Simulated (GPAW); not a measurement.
# Mg K ELNES/XANES of MgSe (F-43m) from DFT, part 2 of 3

Aim: the dependence of the Mg K near-edge features of MgSe (F-43m) on volume.

GPAW 26.7.0; X-ray absorption from dipole matrix elements to empty bands, plane-wave PAW LDA.

So far. Step 2 (Ground state of the crystal): The mesh shows a gap of 2.41 eV, so the hole is first treated in a charged cell, without the excited electron.

**4. Spectrum with FCH, Mg atom 2**

The holes are 5.9 Å apart. In GPAW the data set carries the hole's charge, so charge=0 means a charged cell and charge=-1 a neutral one. The excited electron is left out and a uniform background balances the charge. After the field has converged, empty bands are computed with the density fixed and the dipole matrix elements are summed.

The absorber has 4 Se at 2.57 Å (tetrahedral, site symmetry -43m).

xas.py reads:

```python
import numpy as np
from ase import Atoms
from ase.parallel import parprint, paropen
from gpaw import GPAW, PW, FermiDirac, Mixer, MixerDif, setup_paths
from gpaw.test import gen
setup_paths.insert(0, '.')
gen('Mg', name='fch1s', xcname='LDA', corehole=(1, 0, 1), write_xml=True)
from gpaw.mpi import world
world.barrier()

atoms = Atoms('Se4Mg4',
    cell=[[0, 0, 5.93785539],
     [5.93785539, 0, 0],
     [0, 5.93785539, 0]],
    scaled_positions=[[0.75, 0.75, 0.75],
     [0.75, 0.25, 0.25],
     [0.25, 0.25, 0.75],
     [0.25, 0.75, 0.25],
     [0, 0, 0],
     [0, 0.5, 0.5],
     [0.5, 0.5, 0],
     [0.5, 0, 0.5]],
    pbc=True)
atoms.calc = calc = GPAW(legacy_gpaw=True, mode=PW(430), xc='LDA', setups={4: 'fch1s'},
    kpts={'size': (3, 3, 3), 'gamma': True}, occupations=FermiDirac(0.02),
    charge=0, mixer=Mixer(0.1, 5, 50), maxiter=150,
    convergence={'density': 0.0001}, txt='scf.txt')
energy = atoms.get_potential_energy() + calc.get_reference_energy()
ef = calc.get_fermi_level()
out = dict(energy=energy, fermi=ef, forces=atoms.get_forces().tolist())
parprint(f'all-electron energy {energy:.4f} eV, Fermi level {ef:.4f} eV')
ev = np.array([[calc.get_eigenvalues(k, s) for k in range(len(calc.get_ibz_k_points()))] for s in range(calc.get_number_of_spins())])
out['homo'], out['lumo'], out['counts'] = ev[ev < ef].max(), ev[ev > ef].min(), sorted(set((ev < ef).sum((0, 2)).tolist()))
out['filled'] = (ev[:, 0] < ef).sum(1).tolist()

from ase.units import Ha
from gpaw.xas import dipole_matrix_elements
nb = int(calc.get_number_of_electrons() / 2) + 127
top, nb = nb, nb + 8 + nb // 12
nscf = calc.fixed_density(kpts={'size': (4, 4, 4), 'gamma': True}, nbands=nb,
    convergence={'bands': top, 'eigenstates': 1e-5}, maxiter=60, txt='nscf.txt')
cell = atoms.cell.array
ops = [cell.T @ U.T @ np.linalg.inv(cell.T) for U in nscf.wfs.kd.symmetry.op_scc]
filled = [32]  # bands filled in the ground state, by spin
E = np.arange(-6, 34, 0.1)
fwhm = np.interp(E, [4, 25], [0.9, 3.5])
Y, X, zero, highest = 0, 0, 1e9, 1e9
for spin in range(nscf.get_number_of_spins()):
    wfs = nscf.wfs
    A = dipole_matrix_elements(wfs.setups[4])
    eps = np.zeros((wfs.kd.nibzkpts, nb))
    d = np.zeros((3, A.shape[1], wfs.kd.nibzkpts, nb), complex)
    for kpt in wfs.kpt_u:
        if kpt.s == spin and 4 in kpt.P_ani:
            eps[kpt.k] = kpt.eps_n * Ha
            d[:, :, kpt.k] = (kpt.weight * wfs.nspins / 2) ** 0.5 * np.inner(A, kpt.P_ani[4])
    world.sum(eps)
    world.sum(d)
    T = np.einsum('amkn,bmkn->abkn', d, d.conj()).real
    T = sum(np.einsum('ai,ijkn,bj->abkn', R, T, R) for R in ops) / len(ops)
    empty = np.ones_like(eps, bool) & (np.arange(nb) >= filled[spin])
    zero, highest = min(zero, eps[empty].min()), min(highest, eps[:, top - 1].min())
    lines = [(eps, T, empty)] if spin == 0 else lines + [(eps, T, empty)]
for eps, T, empty in lines:
    f = np.einsum('aakn->akn', T).reshape(3, -1)
    x = eps.ravel() - zero
    w = np.interp(x, E, fwhm) / 2.35482
    g = np.exp(-0.5 * ((E[:, None] - x) / w) ** 2) / (w * (2 * np.pi) ** 0.5)
    Y = Y + (f * empty.ravel()) @ g.T
    X = X + (f * ~empty.ravel()) @ g.T
out.update(E=E.round(2).tolist(), xas=Y.tolist(), xes=X.tolist(), zero=zero, valid=highest - zero, nk=len(eps), nb=nb)
for i in range(0, len(E), 10):
    parprint(f'{E[i]:7.2f}', *(f'{v:10.3e}' for v in Y[:, i]))
import json
with paropen('out.json', 'w') as f:
    json.dump(out, f)
```

Command:

```bash
$ OMP_NUM_THREADS=1 mpirun -n 2 gpaw python xas.py
```

Numbers of over 12 decimals in the logs are rounded to 6 here.

The program printed:

```text
Input parameters:
  convergence: {density: 0.0001}
  kpts: {gamma: True,
         size: (3, 3, 3)}
  maxiter: 150
  mixer: {backend: pulay,
          beta: 0.1,
          method: separate,
          nmaxold: 5,
          weight: 50}
  mode: {ecut: 430.0,
         name: pw}
  occupations: {fixmagmom: False,
                name: fermi-dirac,
                width: 0.02}
  setups: {4: fch1s}

Initialize ...

[... PAW data sets ...]

Reference energy: -284461.820673  # eV

Spin-paired calculation

[... convergence settings ...]
Symmetries present (total): 24
  [... symmetry matrices ...]

27 k-points: 3 x 3 x 3 Monkhorst-Pack grid
4 k-points in the irreducible part of the Brillouin zone
       k-points in crystal coordinates                weights
   0:     0.00000000    0.00000000    0.00000000          1/27
   1:     0.33333333    0.00000000    0.00000000          6/27
   2:     0.33333333    0.33333333    0.00000000         12/27
   3:     0.33333333    0.33333333    0.33333333          8/27

Wave functions: Plane wave expansion
  Cutoff energy: 430.000 eV
  Number of coefficients (min, max): 4169, 4254
  Pulay-stress correction: 0.000000 eV/Ang^3 (de/decut=0.000000)
  Using FFTW library
  Wavefunction extrapolation:
    Improved wavefunction reuse through dual PAW basis

Occupation numbers: Fermi-Dirac:
  width: 0.0200  # eV

Eigensolver
   Davidson(niter=2)

Densities:
  Coarse grid: 30*30*30 grid
  Fine grid: 60*60*60 grid
  Total Charge: 1.000000

Density mixing:
  Method: separate
  Backend: pulay
  Linear mixing parameter: 0.1
  old densities: 5
  Width of damping distribution: 1.1
  Damping of long wavelength oscillations: 50

[... Hamiltonian set-up ...]
Number of atoms: 8
Number of atomic orbitals: 48
Number of bands in calculation: 43
Number of valence electrons: 64
Bands to converge: occupied

... initialized

Initializing position-dependent things.

Density initialized from atomic densities
Creating initial wave functions:
  43 bands from LCAO basis set

                     Se
            Se
         Mg
             Se
               Mg
                   Se
                Mg
       Mg

Atomic positions and initial magnetic moments

Positions:
   0 Se     4.453392    4.453392    4.453392    ( 0.0000,  0.0000,  0.0000)
   1 Se     1.484464    1.484464    4.453392    ( 0.0000,  0.0000,  0.0000)
   2 Se     1.484464    4.453392    1.484464    ( 0.0000,  0.0000,  0.0000)
   3 Se     4.453392    1.484464    1.484464    ( 0.0000,  0.0000,  0.0000)
   4 Mg     0.000000    0.000000    0.000000    ( 0.0000,  0.0000,  0.0000)
   5 Mg     2.968928    2.968928    0.000000    ( 0.0000,  0.0000,  0.0000)
   6 Mg     2.968928    0.000000    2.968928    ( 0.0000,  0.0000,  0.0000)
   7 Mg     0.000000    2.968928    2.968928    ( 0.0000,  0.0000,  0.0000)

Unit cell:
           periodic     x           y           z      points  spacing
  1. axis:    yes    0.000000    0.000000    5.937855    30     0.1979
  2. axis:    yes    5.937855    0.000000    0.000000    30     0.1979
  3. axis:    yes    0.000000    5.937855    0.000000    30     0.1979

  Lengths:   5.937855   5.937855   5.937855
  Angles:   90.000000  90.000000  90.000000

Effective grid spacing dv^(1/3) = 0.1979

iter:   1   -47.169286
iter:   2   -46.307461   -1.00  -1.11
iter:   3   -45.297103   -0.94  -1.19
iter:   4   -45.245396   -1.92  -1.48
iter:   5   -45.216391   -2.18  -1.61
iter:   6   -45.211251   -2.55  -2.00
iter:   7   -45.200031c  -3.36  -2.30
iter:   8   -45.199411c  -4.21  -2.90
iter:   9   -45.199115c  -4.93  -3.05
iter:  10   -45.199115c  -5.34  -3.64
iter:  11   -45.199120c  -5.94  -3.85
iter:  12   -45.199110c  -6.47  -3.73
iter:  13   -45.199111c  -6.93  -3.91
iter:  14   -45.199111c  -7.28  -3.94
iter:  15   -45.199107c  -7.18  -3.96
iter:  16   -45.199109c  -7.23  -4.04c
iter:  17   -45.199108c  -7.85c -4.19c

Converged after 17 iterations.

Dipole moment: (-0.000000, -0.000000, -0.000000) |e|*Ang

Energy contributions relative to reference atoms: (reference = -284461.820673)

Kinetic:         +8.754018
Potential:      -20.880449
External:        +0.000000
XC:             -32.611685
Entropy (-ST):   -0.000000
Local:           -0.460992
SIC:             +0.000000
--------------------------
Free energy:    -45.199108
Extrapolated:   -45.199108

Showing only first 2 kpts
 Kpt  Band  Eigenvalues  Occupancy
  0    30      1.80224    2.00000
  0    31      1.80224    2.00000
  0    32      3.74706    0.00000
  0    33      5.01115    0.00000

  1    30      1.46818    2.00000
  1    31      1.46818    2.00000
  1    32      5.15848    0.00000
[...]
Fermi level: 2.34038

Gap: 1.945 eV
Transition (v -> c):
  (s=0, k=0, n=31, [0.00, 0.00, 0.00]) -> (s=0, k=0, n=32, [0.00, 0.00, 0.00])
No difference between direct/indirect transitions

Forces in eV/Ang:
  0 Se    0.57023    0.57023    0.57023
  1 Se   -0.57023   -0.57023    0.57023
  2 Se   -0.57023    0.57023   -0.57023
  3 Se    0.57023   -0.57023   -0.57023
  4 Mg   -0.00000    0.00000   -0.00000
  5 Mg   -0.00000   -0.00000    0.00000
  6 Mg    0.00000    0.00000   -0.00000
  7 Mg    0.00000    0.00000   -0.00000
Scalar-relativistic atomic LDA calculation for Mg (Magnesium, Z=12)
Core hole in 1s state (1s occupation: 1.0)
450 radial gridpoints.
|------------------------------------------------|
|------------------------------------------------|
[... the atom generator's iteration count ...]

Energy contributions:
-------------------------
Kinetic:     +150.936470
XC:           -12.517816
Potential:   -289.511143
-------------------------
Total:       -151.092490

state      eigenvalue         ekin         rmax
-----------------------------------------------
1s^1.0 :   -50.674449    69.724812        0.084
2s^2.0 :    -4.035788    10.031038        0.518
2p^6.0 :    -2.903993     9.772171        0.430
3s^2.0 :    -0.536168     1.258278        2.050
3p^0.0 :    -0.343172     0.932201        2.381
-----------------------------------------------
(units: Bohr and Hartree)

Generating PAW setup
Kinetic energy of the core from tauc = 69.854286
Cutoffs:
rc(s)=2.060
rc(p)=2.050
rc(d)=1.960
rc(vbar)=2.000
rc(comp)=1.950
rc(nct)=2.060

Kinetic energy of the core states: 69.724812
Charge: 1.0
Core electrons: 1.0
Valence electrons: 10.0
Pseudo-core charge: 0.000000
Shape function alpha=2.630
Pseudo-electron charge 2.585279
state    eigenvalue         norm
--------------------------------
2s(2) :    -4.035788     0.092931
3s(2) :    -0.536168     1.052414
2p(6) :    -2.903993     0.049098
3p(0) :    -0.343172     1.000690
*d    :     0.000000
--------------------------------

Diagonalizing with gridspacing h=0.050

state   all-electron     PAW
-------------------------------
2s:      -4.035788    -4.036322
2p:      -2.903993    -2.904657
*d:                   -0.118527
*f:                   -0.020612
-------------------------------
all-electron energy -284507.0198 eV, Fermi level 2.3404 eV
[...]
31.00  6.168e-06  6.168e-06  6.168e-06
  32.00  6.018e-06  6.018e-06  6.018e-06
  33.00  5.956e-06  5.956e-06  5.956e-06
```

Wall time 1.7 min (2 MPI ranks of Arm Neoverse V1, shared host); peak memory 0.35 GiB; 3.5 min of CPU time.

The Mg K spectrum, Mg atom 2, full core hole (charged cell) (energy from the lowest empty level; intensity scaled to a mean of 1 over the first 20 eV):

```csv
E (eV),intensity
-2.0,0.00
-1.0,0.00
0.0,0.00
1.0,0.25
2.0,1.11
3.0,1.67
4.0,2.21
5.0,2.53
6.0,0.75
7.0,1.01
8.0,0.96
9.0,0.81
10.0,0.86
11.0,1.05
12.0,1.05
13.0,0.88
14.0,0.65
15.0,0.71
16.0,0.83
17.0,0.82
18.0,0.77
19.0,0.75
20.0,0.70
21.0,0.66
22.0,0.66
23.0,0.66
24.0,0.60
25.0,0.56
26.0,0.55
27.0,0.58
28.0,0.61
29.0,0.64
30.0,0.66
31.0,0.65
```

Main maxima below 24 eV (height): 2.6 eV (1.83), 4.7 eV (2.82), 7.3 eV (1.03), 11.4 eV (1.08) and 16.4 eV (0.84). A K edge sees empty p states on the absorber.

The hole costs E(hole) − E(ground) = 1304.54 eV, and the lowest empty level of the hole cell on the spectrum's mesh lies at 3.75 eV, which puts the zero at 1308.28 eV. One term is added: -12.89 eV, since the hole is spin-paired here and a spin-polarised one costs that much less in the free atom (computed apart). The photon energy is then 1295.39 eV. The tabulated edge of the element is 1303 eV. The functional and the charged cell's background leave an error in such absolute values: in the free atom LDA prices this hole 6.5 eV below PBE (computed apart), and PBE is itself good to a few eV.

**5. Reference energy of the supercell**

The cell changes for the next run, so it gets a reference energy of its own.

The cell differs from the one that the last finished run ended in (a 5.938 → 5.754 Å, b 5.938 → 5.754 Å, c 5.938 → 5.754 Å).

scf.py reads:

```python
import numpy as np
from ase import Atoms
from ase.parallel import parprint, paropen
from gpaw import GPAW, PW, FermiDirac, Mixer, MixerDif, setup_paths
from gpaw.test import gen
setup_paths.insert(0, '.')
gen('Mg', name='nch1s', xcname='LDA', corehole=(1, 0, 0), write_xml=True)
from gpaw.mpi import world
world.barrier()

atoms = Atoms('Se4Mg4',
    cell=[[0, 0, 5.75409128],
     [5.75409128, 0, 0],
     [0, 5.75409128, 0]],
    scaled_positions=[[0.75, 0.75, 0.75],
     [0.75, 0.25, 0.25],
     [0.25, 0.25, 0.75],
     [0.25, 0.75, 0.25],
     [0, 0, 0],
     [0, 0.5, 0.5],
     [0.5, 0.5, 0],
     [0.5, 0, 0.5]],
    pbc=True)
atoms.calc = calc = GPAW(legacy_gpaw=True, mode=PW(430), xc='LDA', setups={4: 'nch1s'},
    kpts={'size': (3, 3, 3), 'gamma': True}, occupations=FermiDirac(0.02),
    charge=0, mixer=Mixer(0.1, 5, 50), maxiter=150,
    convergence={'density': 0.0001}, txt='scf.txt')
energy = atoms.get_potential_energy() + calc.get_reference_energy()
ef = calc.get_fermi_level()
out = dict(energy=energy, fermi=ef, forces=atoms.get_forces().tolist())
parprint(f'all-electron energy {energy:.4f} eV, Fermi level {ef:.4f} eV')
ev = np.array([[calc.get_eigenvalues(k, s) for k in range(len(calc.get_ibz_k_points()))] for s in range(calc.get_number_of_spins())])
out['homo'], out['lumo'], out['counts'] = ev[ev < ef].max(), ev[ev > ef].min(), sorted(set((ev < ef).sum((0, 2)).tolist()))
out['filled'] = (ev[:, 0] < ef).sum(1).tolist()
import json
with paropen('out.json', 'w') as f:
    json.dump(out, f)
```

Command:

```bash
$ OMP_NUM_THREADS=1 mpirun -n 2 gpaw python scf.py
```

The program printed:

```text
Input parameters:
  convergence: {density: 0.0001}
  kpts: {gamma: True,
         size: (3, 3, 3)}
  maxiter: 150
  mixer: {backend: pulay,
          beta: 0.1,
          method: separate,
          nmaxold: 5,
          weight: 50}
  mode: {ecut: 430.0,
         name: pw}
  occupations: {fixmagmom: False,
                name: fermi-dirac,
                width: 0.02}
  setups: {4: nch1s}

Initialize ...

[...]
2s(2) :    -2.913890     0.147237
3s(2) :    -0.175717     1.006311
2p(6) :    -1.717103     0.101380
3p(0) :    -0.050476     0.993759
*d    :     0.000000
--------------------------------

Diagonalizing with gridspacing h=0.050

state   all-electron     PAW
-------------------------------
2s:      -2.913890    -2.914469
2p:      -1.717103    -1.717995
*d:                    0.032132
*f:                    0.068122
-------------------------------
all-electron energy -285811.4621 eV, Fermi level 3.3798 eV
[key lines of the parts left out:]
Converged after 15 iterations.
Dipole moment: (-0.000000, -0.000000, -0.000000) |e|*Ang
Free energy:    -33.847473
Fermi level: 3.37976
```

It took 11 s on 2 MPI ranks; peak memory 0.22 GiB.

Reference energy: -285811.462 eV with the cores included.

**6. Spectrum with FCH, Mg atom 2**

Shorter bonds are expected to push antibonding states and scattering resonances up, and longer ones down; the cell is scaled to test that.

Changed against the first core-hole run: volume scale from 1 to 0.91.

xas.py, as its differences from that of step 4:

```diff
@@ -11,5 +11,5 @@
 atoms = Atoms('Se4Mg4',
-    cell=[[0, 0, 5.93785539],
-     [5.93785539, 0, 0],
-     [0, 5.93785539, 0]],
+    cell=[[0, 0, 5.75409128],
+     [5.75409128, 0, 0],
+     [0, 5.75409128, 0]],
     scaled_positions=[[0.75, 0.75, 0.75],
@@ -37,3 +37,3 @@
 from gpaw.xas import dipole_matrix_elements
-nb = int(calc.get_number_of_electrons() / 2) + 127
+nb = int(calc.get_number_of_electrons() / 2) + 116
 top, nb = nb, nb + 8 + nb // 12
```

Command:

```bash
$ OMP_NUM_THREADS=1 mpirun -n 2 gpaw python xas.py
```

The program printed:

```text
Input parameters:
  convergence: {density: 0.0001}
  kpts: {gamma: True,
         size: (3, 3, 3)}
  maxiter: 150
  mixer: {backend: pulay,
          beta: 0.1,
          method: separate,
          nmaxold: 5,
          weight: 50}
  mode: {ecut: 430.0,
         name: pw}
  occupations: {fixmagmom: False,
                name: fermi-dirac,
                width: 0.02}
  setups: {4: fch1s}

Initialize ...

[...]
*d    :     0.000000
--------------------------------

Diagonalizing with gridspacing h=0.050

state   all-electron     PAW
-------------------------------
2s:      -4.035788    -4.036322
2p:      -2.903993    -2.904657
*d:                   -0.118527
*f:                   -0.020612
-------------------------------
all-electron energy -284507.9591 eV, Fermi level 3.2469 eV
[...]
32.00  6.002e-06  6.002e-06  6.002e-06
  33.00  5.875e-06  5.875e-06  5.875e-06
[key lines of the parts left out:]
Converged after 15 iterations.
Dipole moment: (-0.000000, -0.000000, -0.000000) |e|*Ang
Free energy:    -46.138466
Fermi level: 3.24692
```

Wall time 84 s (2 MPI ranks); peak memory 0.32 GiB.

```csv
E (eV),first run,this run
-2.0,0.00,0.00
-1.0,0.00,0.00
0.0,0.00,0.01
1.0,0.25,0.46
2.0,1.11,1.29
3.0,1.67,1.38
4.0,2.21,2.27
5.0,2.53,2.17
6.0,0.75,0.70
7.0,1.01,0.99
8.0,0.96,0.95
9.0,0.81,0.86
10.0,0.86,0.80
11.0,1.05,0.98
12.0,1.05,1.04
13.0,0.88,1.03
14.0,0.65,0.81
15.0,0.71,0.69
16.0,0.83,0.79
17.0,0.82,0.84
18.0,0.77,0.80
19.0,0.75,0.76
20.0,0.70,0.74
21.0,0.66,0.68
22.0,0.66,0.64
23.0,0.66,0.65
24.0,0.60,0.65
25.0,0.56,0.60
26.0,0.55,0.55
27.0,0.58,0.53
28.0,0.61,0.54
29.0,0.64,0.57
30.0,0.66,0.60
```

Against the first run the r.m.s. difference is 11 %. The highest intensity below 16 eV goes from 4.7 eV (2.82) to 4.6 eV (2.76).

The photon energy of the zero moves by +0.11 eV.

**7. Supercell without a hole, the energy reference**

The cell changes for the next run, so it gets a reference energy of its own.

The cell differs from the one that the last finished run ended in (a 5.754 → 5.878 Å, b 5.754 → 5.878 Å, c 5.754 → 5.878 Å).

scf.py, as its differences from that of step 5:

```diff
@@ -11,5 +11,5 @@
 atoms = Atoms('Se4Mg4',
-    cell=[[0, 0, 5.75409128],
-     [5.75409128, 0, 0],
-     [0, 5.75409128, 0]],
+    cell=[[0, 0, 5.87787295],
+     [5.87787295, 0, 0],
+     [0, 5.87787295, 0]],
     scaled_positions=[[0.75, 0.75, 0.75],
```

Command:

```bash
$ OMP_NUM_THREADS=1 mpirun -n 2 gpaw python scf.py
```

The program printed:

```text
Input parameters:
  convergence: {density: 0.0001}
  kpts: {gamma: True,
         size: (3, 3, 3)}
  maxiter: 150
  mixer: {backend: pulay,
          beta: 0.1,
          method: separate,
          nmaxold: 5,
          weight: 50}
  mode: {ecut: 430.0,
         name: pw}
  occupations: {fixmagmom: False,
                name: fermi-dirac,
                width: 0.02}
  setups: {4: nch1s}

Initialize ...

[...]
2s(2) :    -2.913890     0.147237
3s(2) :    -0.175717     1.006311
2p(6) :    -1.717103     0.101380
3p(0) :    -0.050476     0.993759
*d    :     0.000000
--------------------------------

Diagonalizing with gridspacing h=0.050

state   all-electron     PAW
-------------------------------
2s:      -2.913890    -2.914469
2p:      -1.717103    -1.717995
*d:                    0.032132
*f:                    0.068122
-------------------------------
all-electron energy -285811.5879 eV, Fermi level 2.7604 eV
[key lines of the parts left out:]
Converged after 14 iterations.
Dipole moment: (-0.000000, -0.000000, 0.000000) |e|*Ang
Free energy:    -33.973248
Fermi level: 2.76036
```

It took 12 s on 2 MPI ranks; peak memory 0.22 GiB; 23 s of CPU time.

Reference energy: -285811.588 eV with the cores included.

[end of part 2 of 3]

[Banner, clock and machine lines of the logs are left out without a mark of their own.]

[Logs are printed without paths, hosts, clocks, repeated set-up lines and the standing remarks that a program may print on its own settings, such as how far it seeks lower states.]

[Hosts, paths, dates, database ids (printed as entryN), source tags and the programs' standing remarks are cut or masked in the printed files.]

[Lists of maxima count a maximum above −3 eV only where it reaches 4 % of the highest in the window and stands out from its surroundings by 2 % of it (1.5 % where it reaches 55 %); shoulders and weaker maxima are passed over, and of the rest the first, up to two pre-edge ones and the few strongest are named.]
